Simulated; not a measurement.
# The GaP/InP superlattice along [001]: levels across the interface, part 2 of 4

Aim: core levels and layer-resolved states across the GaP/InP superlattice along [001]. Spin–orbit coupling is left out of the bands throughout.

DFT, LDA, plane-wave PAW, scalar-relativistic; PAW set soft_1.

So far: The structure; Relaxation.

### 3. Layer-resolved bands, DOS and potential

The main run: states along the in-plane path, weighed by the side they lie on, with the projected DOS and the planar potential.

Input file input.yaml:

```yaml
crystal:
  lattice:
    - [3.9992191777, 0.0, 0.0]
    - [0.0, 3.9992191777, 0.0]
    - [0.0, 0.0, 22.3036882376]
  atoms:
    - { symbol: Ga, position: [0.0, 0.0, -0.0044894826] }
    - { symbol: P, position: [0.5, 0.0, 0.0531342275] }
    - { symbol: Ga, position: [0.5, 0.5, 0.1107242784] }
    - { symbol: P, position: [0.0, 0.5, 0.1683750459] }
    - { symbol: Ga, position: [0.0, 0.0, 0.2260036932] }
    - { symbol: P, position: [0.5, 0.0, 0.2836241861] }
    - { symbol: Ga, position: [0.5, 0.5, 0.3413307119] }
    - { symbol: P, position: [0.0, 0.5, 0.3984675915] }
    - { symbol: In, position: [0.0, 0.0, 0.4663192462] }
    - { symbol: P, position: [0.5, 0.0, 0.5336566727] }
    - { symbol: In, position: [0.5, 0.5, 0.6010691355] }
    - { symbol: P, position: [0.0, 0.5, 0.668547959] }
    - { symbol: In, position: [0.0, 0.0, 0.7359661826] }
    - { symbol: P, position: [0.5, 0.0, 0.8033366701] }
    - { symbol: In, position: [0.5, 0.5, 0.8706346769] }
    - { symbol: P, position: [0.0, 0.5, 0.9384589983] }
kpoints:
  mp_grid: { grid: [6, 6, 2] }
scf:
  occupations: { method: fermi_dirac, width: 0.02 }
  n_extra_bands: 19
hamiltonian:
  xc: lda
  pseudopotentials: { kind: paw, paw: { folder: soft_1 }, xc_functional: pbe }
output:
  forces: true
  stress: true
  write_potential: true
  volumetric_format: []
  dos:
    projected: true
    de: 0.05
    e_range: [-30, 12]
    nscf_kmesh: { grid: [10, 10, 2] }
    method: { smearing: { sigma: 0.1, scheme: gaussian } }
  eigenstates:
    kpoints:
      - [0.5, 0.5, 0.0]
      - [0.46428571, 0.46428571, 0.0]
      - [0.42857143, 0.42857143, 0.0]
      - [0.39285714, 0.39285714, 0.0]
      - [0.35714286, 0.35714286, 0.0]
      - [0.32142857, 0.32142857, 0.0]
      # [... 26 more points ...]
      - [0.5, 0.4, 0.0]
      - [0.5, 0.45, 0.0]
    e_range: [-8.0, 6.0]
    unfold:
      supercell_matrix: [[1, 0, 0], [0, 1, 0], [0, 0, 1]]
      layers: { axis: 3, edges: [0.11321, 0.29095, 0.60368, 0.79095] }
```

Run with:

```
$ dft run input.yaml --threads 4 --pin off --max-ram 11264MiB --backend cpu --events-out ev --progress --plain --runs-dir out
```

Numbers of over 12 decimals in the logs are rounded to 6 here.

The log of the run:

```text
[...]
Crystal: 16 atoms, lattice volume = 356.720 Å³
Basis set: ecut = 420 eV, 6987 PW (Γ)
Bands: 91, of which v1, the nominal top of the filled ones, is band 72 counted from 1 (71 counted from 0)
Symmetry: 4 space group operations
[...]
k-points: 32 of 72
[...]
SCF iter   1: F=—  HF=-42471.151386 eV  |F-HF|=—  |Δ(HF+E_count)|=         —  Δρ=3.79e-2  dr2=8.45e0  ethr=3.10e-3  ⟨swp⟩=8.2  Hψ=13114  notcnv=0  defer=78
[...]
SCF iter  10: F=-42469.049036 eV  HF=-42469.049036 eV  |F-HF|=7.76e-9  |Δ(HF+E_count)|=   1.55e-8  Δρ=1.84e-6  dr2=1.77e-8  ethr=6.94e-11  ⟨swp⟩=9.5  Hψ=18356  notcnv=0
SCF 1 converged in 10 iterations: F = -42469.049036 eV  dr2 = 1.77e-8
[...]
NSCF: frozen V_eff on 72 k-points
[...]
SCF converged after 10 iterations
Free energy (F): -42469.049036 eV
[...]
Internal energy: -42469.049036 eV  (E = F + TS)
E sigma→0 (E₀):  -42469.049036 eV
Fermi energy:    7.556175 eV
[...]
--- Forces (eV/Å), atoms counted from 1 ---
  atom   1  Ga    -0.00000000     0.00000000    -0.00345168
  atom   2  P      0.00000000     0.00000000     0.00897758
  atom   3  Ga     0.00000000     0.00000000     0.00563167
  atom   4  P     -0.00000000     0.00000000    -0.00224770
  atom   5  Ga     0.00000000     0.00000000     0.00209002
  atom   6  P     -0.00000000     0.00000000    -0.00043312
  atom   7  Ga     0.00000000     0.00000000     0.00339911
  atom   8  P     -0.00000000     0.00000000    -0.00580373
  atom   9  In     0.00000000     0.00000000     0.00435325
  atom  10  P      0.00000000     0.00000000     0.00211277
  atom  11  In     0.00000000     0.00000000     0.00940294
  atom  12  P     -0.00000000     0.00000000    -0.00847346
  atom  13  In    -0.00000000     0.00000000    -0.00891979
  atom  14  P     -0.00000000     0.00000000    -0.00093615
  atom  15  In    -0.00000000     0.00000000    -0.00368456
  atom  16  P     -0.00000000     0.00000000    -0.00202814
  max |Σ_I F_I| component: 1.10e-5 eV/Å
--- Stress (GPa, compression-positive) ---
       -1.159336       0.000000      -0.000000
        0.000000      -1.152162       0.000000
       -0.000000       0.000000      -0.016152
  P = ⅓ Tr σ = -0.7759 GPa (-7.759 kbar)
--- Band table (eV; the first three rows and the last of 32) ---
  k-point 0: bands = [... 68 lower, 6.4874, 7.0428, 7.0883, 7.0886, 8.0116, 8.0676, 8.1309, 8.5864, ... 15 higher]
  k-point 1: bands = [... 68 lower, 6.7406, 6.7412, 7.0085, 7.0087, 8.0601, 8.0861, 8.5748, 8.6075, ... 15 higher]
  k-point 2: bands = [... 68 lower, 6.4924, 6.5956, 6.6957, 6.9935, 8.4452, 8.8109, 8.9941, 9.0456, ... 15 higher]
  k-point 31: bands = [... 68 lower, 4.3849, 4.4067, 4.4538, 4.4538, 8.8291, 8.8446, 8.9571, 8.9765, ... 15 higher]
```

Run time: 2.2 min. Hardware: 4 threads of AMD EPYC 7R13 (Zen 3), shared host; peak memory 1.9 GiB.

Numbers from this step:

```
free energy                                    : -42469.0490 eV
Fermi energy                                   : 7.556 eV
pressure                                       : -0.7759 GPa
gap on the k-mesh                              : 0.9229 eV
zero of energy                                 : valence-band maximum
share of occupied states in no projected shell : 0.0024 of the occupied states in the window
```

A(k,E), total over k along the path and E. Zero: valence-band maximum.

Ten even steps from '_' (0.1 eV⁻¹) to '@' (13.9 eV⁻¹), each cell a mean:
```
____--::__::----++++==--::--------**++--..________..::==--::--**::____
__::..::====--++++++++++====--====::::____________..::::--==::..==::__
**==----==++**----**++==----==----::::::::::::::::....------::..__--**
::======--::__....__==++====--======----::::::::--==--======******==::
----::::......________::--::::::--------====--::....::______..::------
....____________________::--::--::............::::::______________....
__________________________..::..______________________________________
__________________________..::..______________________________________
__________________..::--==--::--------::....__________________________
______________..------::----======--======----==++==..________________
____________--==----==++--::::::::::::====****==----**==..____________
________--**==::::::::..--++++++======--------++++++++++****--________
--==++%%**----==----==++++------++::::::::::::::--====--==--**%%**==--
@@@@%%++==--....----==------------++----::::::..__....++**++====**%%@@
++++--::::--====--==--::....::......--....____..........::========**++
__..::----::----==..__..::......::____::..::________________..::::..__
__________....::__..::..__________....__::__..________________________
________........::..__________________::__............________________
....::::::::::..____..::::::::::::....__::..::--..::::----------::....
----::::::::..::::....______________..::::----::----------::....::----
__..::::::::......______________________....::::::::::::::::====::..__
==--::..________________________________________________________::--==
```
Columns: k along the path (Å⁻¹) from 0 to 2.68; rows upwards: E (eV) from -7.23 to 4.08.

A(k,E), GaP middle over k along the path and E. Zero: valence-band maximum.

Values in eV⁻¹, 12 rows by 16 columns, each cell a mean:
```
0.30 0.72 0.85 1.51 1.36 0.97 1.01 1.10 0.98 0.25 0.15 0.27 0.84 0.75 0.89 0.29
1.16 0.96 1.00 0.68 1.56 1.03 0.81 0.79 0.57 0.31 0.39 0.58 1.01 1.07 0.78 1.16
0.64 0.55 0.25 0.12 0.18 1.12 0.70 0.97 1.04 1.07 0.91 0.69 0.25 0.23 0.60 0.63
0.06 0.04 0.03 0.03 0.05 0.24 1.03 0.59 0.15 0.09 0.18 0.19 0.04 0.03 0.04 0.06
0.03 0.03 0.03 0.07 0.40 0.61 0.67 0.66 0.56 0.19 0.08 0.07 0.05 0.03 0.03 0.03
0.04 0.05 0.24 0.89 0.83 0.89 0.84 0.76 0.78 1.24 1.22 0.84 0.61 0.18 0.05 0.04
0.41 0.94 1.33 0.85 0.75 0.90 1.09 1.06 0.88 0.96 1.27 1.76 1.29 1.23 0.89 0.41
2.02 1.27 0.66 0.59 0.98 1.28 1.24 1.21 1.09 0.60 0.39 0.37 1.06 1.27 1.36 2.02
0.69 0.88 0.92 1.14 0.86 0.48 0.39 0.48 0.50 0.47 0.20 0.06 0.08 0.40 0.80 0.68
0.05 0.08 0.32 0.43 0.33 0.13 0.17 0.14 0.34 0.33 0.31 0.26 0.19 0.08 0.06 0.05
0.08 0.37 0.64 0.46 0.46 0.38 0.29 0.37 0.52 0.70 0.67 0.73 0.82 0.72 0.19 0.08
1.39 1.13 0.64 0.39 0.20 0.15 0.14 0.14 0.17 0.35 0.70 0.74 0.73 0.90 1.40 1.40
```
Columns: k along the path (Å⁻¹) from 0 to 2.68; rows upwards: E (eV) from -7.23 to 4.08.

A(k,E), InP middle over k along the path and E. Zero: valence-band maximum.

Ten even steps from '_' (0.02 eV⁻¹) to '@' (3.17 eV⁻¹), each cell a mean:
```
____--..__..::..::++==::::--------++==::..__________..----::--++..____
__::..::==--::==::::++++--::::::--::________________....::::..__--::__
++--::----==++------::--========--..::::::::::..........::::::____::++
::------::::__....__::::====--====--::::::....::::::::--====++++++--::
::--::::....____________....::....::......::....____..______..::::--::
....______________________..__..________________..________________....
______________________________________________________________________
__________________________..::..______________________________________
____________________..::==--::----::::::......________________________
________________::::--::::::--::------::--::--++**++..________________
____________::----::--==::..::....::::--==++==::..::**==..____________
________--++==::..::....--++++++======::::....::....::++**==::________
::--==**==::----::--++++==--::--==....______..::::::::::----++**++--::
@@%%##====::..::==--::..__________--::::........____..::--====--++%%@@
::----::::----==::::..______..______::....______......____..::------::
______....__......____......__....____::....__________________________
__________......____..____________....__..__..________________________
________::....__....__________________..__......::......______________
..::----::::::..____................____::..::==::::--==++++**++--::..
++++--::::..........________________......::::::------::......::==++++
______________________________________________________________________
______________________________________________________________________
```
Columns: k along the path (Å⁻¹) from 0 to 2.68; rows upwards: E (eV) from -7.23 to 4.08.

Peaks of A(k,E) at the labelled points: for each region the eleven nearest the zero at most, each over 6 % of that point's highest, less those above the energy where the solved bands run out; weight and spread sum the levels within three half widths or 0.3 eV, so near peaks share levels. Peaks of the spectral function, the first 40 of 83 rows:

```
point   weight on  E (eV)  A (1/eV)  weight near the peak  rms spread of levels (eV)
    M       total   -5.85     11.66                     4                      0.032
    M       total   -3.43     11.78                     4                      0.048
    M       total   -2.99     24.47                     8                      0.032
    M       total   -2.57     14.14                     4                      0.012
    M       total    1.51     6.947                     2                      0.001
    M       total    1.91     7.154                     2                      0.001
    M       total    2.61     13.37                     6                      0.147
    M       total    2.93     12.95                     4                      0.029
    M  GaP middle   -3.45      3.85                 1.423                      0.048
    M  GaP middle   -2.97     2.905                 0.887                      0.032
    M  GaP middle   -2.57     2.682                 0.786                      0.012
    M  GaP middle    1.51     0.996                 0.282                      0.001
    M  GaP middle    1.91     1.191                 0.335                      0.001
    M  GaP middle    2.61      2.47                 1.012                      0.135
    M  GaP middle    2.93     2.144                 0.653                      0.029
    M  InP middle   -5.85     3.993                 1.375                      0.032
    M  InP middle   -3.39     0.789                 0.174                      0.048
    M  InP middle   -2.95     6.163                  1.94                      0.018
    M  InP middle   -2.57     2.437                  0.65                      0.012
    M  InP middle    1.51     1.537                 0.448                      0.001
    M  InP middle    1.91     1.386                 0.385                      0.001
    M  InP middle    2.61     2.479                 1.237                       0.15
    M  InP middle    2.93     2.614                 0.807                      0.028
    Γ       total   -2.61     7.347                     2                          0
    Γ       total   -2.19     7.579                     2                          0
    Γ       total   -1.65     14.43                     6                      0.068
    Γ       total   -0.73     9.119                     4                      0.073
    Γ       total   -0.61     9.126                     4                      0.073
    Γ       total   -0.01     9.715                     3                      0.022
    Γ       total    0.99     8.392                     3                      0.049
    Γ       total    1.55     6.257                     2                      0.041
    Γ       total    2.09     7.217                     3                       0.12
    Γ       total    2.33     5.293                     4                      0.223
    Γ       total    2.65     9.416                     3                      0.039
    Γ  GaP middle   -2.63     1.297                 0.321                          0
    Γ  GaP middle   -2.19     1.094                  0.27                          0
    Γ  GaP middle   -1.67     2.432                 0.984                      0.066
    Γ  GaP middle   -0.73     2.069                 0.768                      0.066
    Γ  GaP middle   -0.01     1.309                 0.396                      0.023
    Γ  GaP middle    0.99     3.176                 1.126                      0.043
```

The DOS has structure finer than the step of the table below, so its rows give means over 1 eV, whole bins alone (the curve runs from -16.7 to 3.79 eV). Peaks (eV: height): total -14.7: 145, -14.1: 114; P 3p -2.5: 9.24, -2.1: 9.83, -1.6: 8.78, -1.1: 7.40; P 3s -14.4: 1.64, -9.8: 5.61, -9.5: 5.60, 2.3: 1.76; Ga 4p -2.9: 1.82, -2.5: 2.01, -2.1: 2.13, 2.3: 1.85; In 5p -9.5: 1.66, -2.5: 2.01, 2.5: 2.20, 3.3: 1.63.

The DOS by E, zero at the valence-band maximum; means over each step; 7 of 9 lines; values in states/eV/cell:

| E (eV) | total | P 3p | P 3s | Ga 4p | In 5p | Ga 4s | In 5s |
| --- | --- | --- | --- | --- | --- | --- | --- |
| -16 | 0 | 0 | 0 | 0 | 0 | 0 | 0 |
| -15 | 41.1 | 0.109 | 0.260 | 0.0419 | 0.0193 | 0.00959 | 0.00394 |
| -14 | 38.9 | 0.275 | 0.326 | 0.0119 | 0.0669 | 0.00436 | 0.0158 |
| -13 | 0.00255 | 2.8e-5 | 0.00127 | 9.1e-5 | 5.0e-5 | 9.9e-4 | 8.4e-5 |
| -12 | 1.30 | 0.0424 | 0.601 | 0.160 | 0.0480 | 0.322 | 0.0989 |
| -11 | 4.20 | 0.182 | 1.99 | 0.595 | 0.363 | 0.531 | 0.394 |
| -10 | 8.42 | 0.237 | 4.66 | 1.11 | 1.03 | 0.434 | 0.538 |
| -9 | 2.08 | 0.0216 | 1.28 | 0.131 | 0.443 | 0.0147 | 0.0572 |
| -8 | 0 | 0 | 0 | 0 | 0 | 0 | 0 |
| -7 | 1.45 | 0.650 | 0.0538 | 0.0779 | 0.0145 | 0.624 | 0.0167 |
| -6 | 7.78 | 3.52 | 0.449 | 0.423 | 0.317 | 1.46 | 1.52 |
| -5 | 3.68 | 1.69 | 0.451 | 0.168 | 0.205 | 0.344 | 0.769 |
| -4 | 4.36 | 2.41 | 0.297 | 0.804 | 0.341 | 0.190 | 0.265 |
| -3 | 10.0 | 6.15 | 0.287 | 1.58 | 1.42 | 0.218 | 0.248 |
| -2 | 12.1 | 8.21 | 0.197 | 1.57 | 1.61 | 0.134 | 0.179 |
| -1 | 7.60 | 5.73 | 0.0776 | 0.673 | 0.878 | 0.0426 | 0.0676 |
| 0 | 1.04 | 0.877 | 0.00443 | 0.0496 | 0.0817 | 0.00208 | 0.00267 |
| 1 | 0.527 | 0.0891 | 0.0967 | 0.132 | 0.0302 | 0.111 | 0.0284 |
| 2 | 7.44 | 1.58 | 1.18 | 1.20 | 1.12 | 0.930 | 0.738 |
| 3 | 10.3 | 2.73 | 1.20 | 1.36 | 1.56 | 0.894 | 1.28 |

Sums over each group's atoms; a table of it gives point samples, which can step over narrow peaks. Table of DOS of the group by E, zero at the valence-band maximum; 7 of 18 lines; values in states/eV:

| E (eV) | other atoms: P 3p | other atoms: P 3s | other atoms: Ga 4p | other atoms: In 5p | InP middle: P 3p | GaP middle: P 3p | other atoms: Ga 4s |
| --- | --- | --- | --- | --- | --- | --- | --- |
| -16 | 0 | 0 | 0 | 0 | 0 | 0 | 0 |
| -15 | 0.0650 | 0.217 | 0.0427 | 0.00767 | 1.4e-6 | 0.0196 | 0.00908 |
| -14 | 0.195 | 0.0135 | 0.00570 | 0.0159 | 0.0636 | 5.8e-6 | 9.0e-4 |
| -13 | 0 | 0 | 0 | 0 | 0 | 0 | 0 |
| -12 | 0.0264 | 0.432 | 0.103 | 0.0306 | 4.9e-4 | 0.0107 | 0.254 |
| -11 | 0.141 | 1.43 | 0.430 | 0.280 | 0.0154 | 0.0299 | 0.398 |
| -10 | 0.203 | 3.81 | 0.951 | 0.797 | 0.0348 | 0.0344 | 0.362 |
| -9 | 0.00151 | 0.196 | 0.00267 | 0.0895 | 5.5e-4 | 1.3e-5 | 3.8e-4 |
| -8 | 0 | 0 | 0 | 0 | 0 | 0 | 0 |
| -7 | 0.238 | 0.00972 | 0.00620 | 0.00156 | 1.2e-5 | 0.0938 | 0.261 |
| -6 | 2.54 | 0.296 | 0.306 | 0.236 | 0.389 | 0.214 | 0.954 |
| -5 | 0.957 | 0.274 | 0.103 | 0.115 | 0.191 | 0.124 | 0.210 |
| -4 | 1.39 | 0.209 | 0.503 | 0.142 | 0.122 | 0.399 | 0.147 |
| -3 | 4.35 | 0.181 | 1.14 | 1.03 | 0.787 | 0.702 | 0.151 |
| -2 | 6.03 | 0.108 | 1.24 | 1.17 | 1.06 | 1.04 | 0.0799 |
| -1 | 4.91 | 0.0594 | 0.538 | 0.755 | 0.902 | 0.680 | 0.0368 |
| 0 | 0.575 | 0.00174 | 0.0169 | 0.0445 | 0.121 | 0.0673 | 6.8e-4 |
| 1 | 0.0339 | 0.0328 | 0.0555 | 0.00673 | 5.6e-4 | 0.0169 | 0.0457 |
| 2 | 1.22 | 0.994 | 1.01 | 0.834 | 0.148 | 0.235 | 0.821 |
| 3 | 2.11 | 0.903 | 0.954 | 1.05 | 0.384 | 0.312 | 0.712 |

Simulated valence spectra by photon energy, shown to 13 eV, since a deeper line would dwarf them at some energies; the 100 % can be that line's tail at the edge; this run's widths, added to any smearing of the DOS itself: Gaussian 0.2 eV, Lorentzian 0.1 eV plus 0.03 an eV of depth. Table of intensity by binding energy, zero at the valence-band maximum; values in % of the maximum within 13 eV:

| binding energy (eV) | 21.2 eV | 150 eV | 250 eV | 1486.7 eV | 5414.7 eV |
| --- | --- | --- | --- | --- | --- |
| -1.0 | 1.00 | 2.13 | 1.62 | 1.16 | 0.888 |
| -0.5 | 1.67 | 2.81 | 2.05 | 1.42 | 1.12 |
| 0.0 | 9.35 | 10.1 | 6.44 | 3.67 | 2.70 |
| 0.5 | 33.0 | 31.4 | 19.2 | 10.6 | 8.43 |
| 1.0 | 67.8 | 60.5 | 36.8 | 21.0 | 18.4 |
| 1.5 | 89.9 | 77.4 | 47.1 | 28.2 | 26.8 |
| 2.0 | 94.0 | 78.4 | 47.9 | 29.7 | 29.7 |
| 2.5 | 95.2 | 79.1 | 48.7 | 32.5 | 35.9 |
| 3.0 | 75.9 | 62.7 | 39.0 | 27.5 | 32.1 |
| 3.5 | 62.6 | 53.1 | 33.4 | 24.9 | 30.4 |
| 4.0 | 29.3 | 29.5 | 19.2 | 15.8 | 21.4 |
| 4.5 | 16.2 | 22.2 | 15.0 | 14.7 | 23.9 |
| 5.0 | 19.2 | 27.1 | 18.3 | 18.7 | 32.8 |
| 5.5 | 31.0 | 41.9 | 27.8 | 29.7 | 58.2 |
| 6.0 | 32.8 | 44.8 | 29.7 | 32.0 | 63.4 |
| 6.5 | 27.1 | 39.1 | 26.3 | 28.4 | 53.1 |
| 7.0 | 7.00 | 14.7 | 10.7 | 10.7 | 16.6 |
| 7.5 | 2.38 | 9.20 | 7.41 | 6.69 | 7.21 |
| 8.0 | 1.85 | 9.70 | 8.06 | 7.35 | 7.13 |
| 8.5 | 2.39 | 12.3 | 10.3 | 10.1 | 10.2 |
| 9.0 | 6.85 | 23.2 | 19.1 | 23.1 | 27.6 |
| 9.5 | 21.9 | 58.0 | 46.3 | 62.4 | 83.3 |
| 10.0 | 24.9 | 69.6 | 54.7 | 71.2 | 98.7 |
| 10.5 | 18.6 | 59.8 | 47.3 | 58.0 | 79.6 |
| 11.0 | 10.9 | 49.9 | 40.6 | 46.5 | 59.4 |
| 11.5 | - | 46.9 | 39.7 | 41.7 | 46.1 |
| 12.0 | - | 50.2 | 44.8 | 43.2 | 36.9 |
| 12.5 | - | 64.2 | 60.7 | 56.8 | 36.4 |

(Part 2 of 4 ends here.)

[Logs are printed without paths, hosts, clocks, repeated set-up lines and the standing remarks that a program may print on its own settings, such as how far it seeks lower states.]

[Hosts, paths, dates, database ids (printed as entryN), source tags and the programs' standing remarks are cut or masked in the printed files.]

[Maps of the electrostatic potential energy from the program leave out the sawtooth potential of an applied field or a dipole correction, so their vacuum need not be flat; work functions include it.]
